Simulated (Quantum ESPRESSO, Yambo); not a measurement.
Two runs on BN (Fmm2).

The structure is orthorhombic, space group Fmm2 (No. 42). The conventional cell has a = 2.503 Å, b = 6.991 Å, c = 4.332 Å, α = 90.00°, β = 90.00°, γ = 90.00°. Nearest to B lie 3 N at 1.44 Å. N has 3 B at 1.44 Å nearest. Farther neighbours and most contacts between anions are not listed.

```
B N
1.0
     0.00000    3.49532    2.16609
     1.25163    0.00000    2.16609
     1.25163    3.49532    0.00000
B N
1 1
Direct
  0.00005 0.00005 0.99995
  0.66667 0.66667 0.33333
```

The cell and positions are those that the Materials Project relaxed with its own functionals (PBE, PBE+U or r2SCAN), kept fixed. This is not the form that BN usually takes at ambient conditions.

The first (Yambo, G0W0 on LDA, norm-conserving files, 6×6×6 mesh, 95 bands, screening to 231.3 eV, Godby-Needs plasmon pole) moved the gap on the mesh from 3.68 eV to 5.41 eV.

**Question.** What gap does the second give (Yambo, one-shot COHSEX on LDA, norm-conserving files, 6×6×6 mesh, 95 bands, screening to 231.3 eV, static)?

6.92 eV, that is +1.51 eV from the first. The static limit lacks the factor Z and usually overshoots.

A denser mesh or path gives a starting gap of 3.61 eV: the GW mesh misses a band edge, so its gaps are not the fundamental one.

The 6×6×6 mesh is coarse for this cell, which bears on the long-range parts of exchange and screening.

Measured cost of this study's runs, whether or not they are used above (LDA, BN, 2 atoms, cutoff 72 Ry), all on 4 MPI ranks of Arm Neoverse V1, shared host:

| program | run | k-mesh | bands | wall time |
| --- | --- | --- | --- | --- |
| Quantum ESPRESSO's pw.x | SCF | 10×10×10 | – | 9.4 s |
| Quantum ESPRESSO's pw.x | states at fixed density | 6×6×6 | 227 | 46 s |

Each time is that of one step. Some steps read the files of earlier runs, which need not all be listed here.

[Paths, hosts, dates, memory and timing lines, banners, echoed tables and standing remarks are left out of the program output.]

[Logs are printed without paths, hosts, clocks, repeated set-up lines and the standing remarks that a program may print on its own settings, such as how far it seeks lower states.]

[Runs of the session that timed out or met a known fault of the program may be left out.]

[Hosts, paths, dates, database ids (printed as entryN), source tags and the programs' standing remarks are cut or masked in the printed files.]

[This study's Quantum ESPRESSO runs used version 7.5.]
